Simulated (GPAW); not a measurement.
Two runs on BaTiO3 (Pm-3m).

The structure is cubic, space group Pm-3m (No. 221). Conventional cell: a = 4.006 Å, b = 4.006 Å, c = 4.006 Å, α = 90.00°, β = 90.00°, γ = 90.00°. Nearest to Ba lie 12 O at 2.83 Å. Nearest to Ti lie 6 O at 2.00 Å. O has 2 Ti at 2.00 Å and 4 Ba at 2.83 Å nearest. Farther neighbours and most contacts between anions are not listed.

```xyz
5
Lattice="4.0060 0.0000 0.0000 0.0000 4.0060 0.0000 0.0000 0.0000 4.0060" Properties=species:S:1:pos:R:3 pbc="T T T"
Ba    2.0030    2.0030    2.0030
Ti    0.0000    0.0000    0.0000
O     2.0030    0.0000    0.0000
O     0.0000    2.0030    0.0000
O     0.0000    0.0000    2.0030
```

The cell and positions come from the Crystallography Open Database and are kept as given unless a step says otherwise. Spin-orbit coupling is left out unless a run names it.

The first (GPAW, G0W0 on PBE, PAW, 4×4×4 mesh, 337 bands, screening to 175 eV, Godby-Needs plasmon pole) moved the gap on the mesh from 1.78 eV to 3.54 eV.

Question: What gap does the second give (GPAW, G0W0 on PBE, PAW, 4×4×4 mesh, 337 bands, screening to 175 eV, full frequency, Hilbert transform)?

3.64 eV, that is +0.10 eV from the first. The treatment of frequency matters here.

These stock PAW sets were not made for GW.

In the G0W0 run levels were corrected at 2 k points alone, so a gap called «on the mesh» is the least over those, and an edge elsewhere would be missed.

Measured cost of this study's runs, whether or not they are used above (GPAW, PBE, BaTiO3, 5 atoms, k-mesh 4×4×4, cutoff 600 eV), all on 4 MPI ranks of AMD EPYC 7571, shared host:

| run | bands | screening cutoff | frequencies | wall time |
| --- | --- | --- | --- | --- |
| states at fixed density | 347 | – | – | 84 s |
| G0W0 | 337 | 175 eV | plasmon pole | 12 min |
| G0W0 | 337 | 175 eV | full frequency | 24 min |

Each time is that of one step. Some steps read the files of earlier runs, which need not all be listed here.

[Paths, hosts, dates, memory and timing lines, banners, echoed tables and standing remarks are left out of the program output.]

[Logs are printed without paths, hosts, clocks, repeated set-up lines and the standing remarks that a program may print on its own settings, such as how far it seeks lower states.]

[Runs of the session that timed out or met a known fault of the program may be left out.]

[Hosts, paths, dates, database ids (printed as entryN), source tags and the programs' standing remarks are cut or masked in the printed files.]
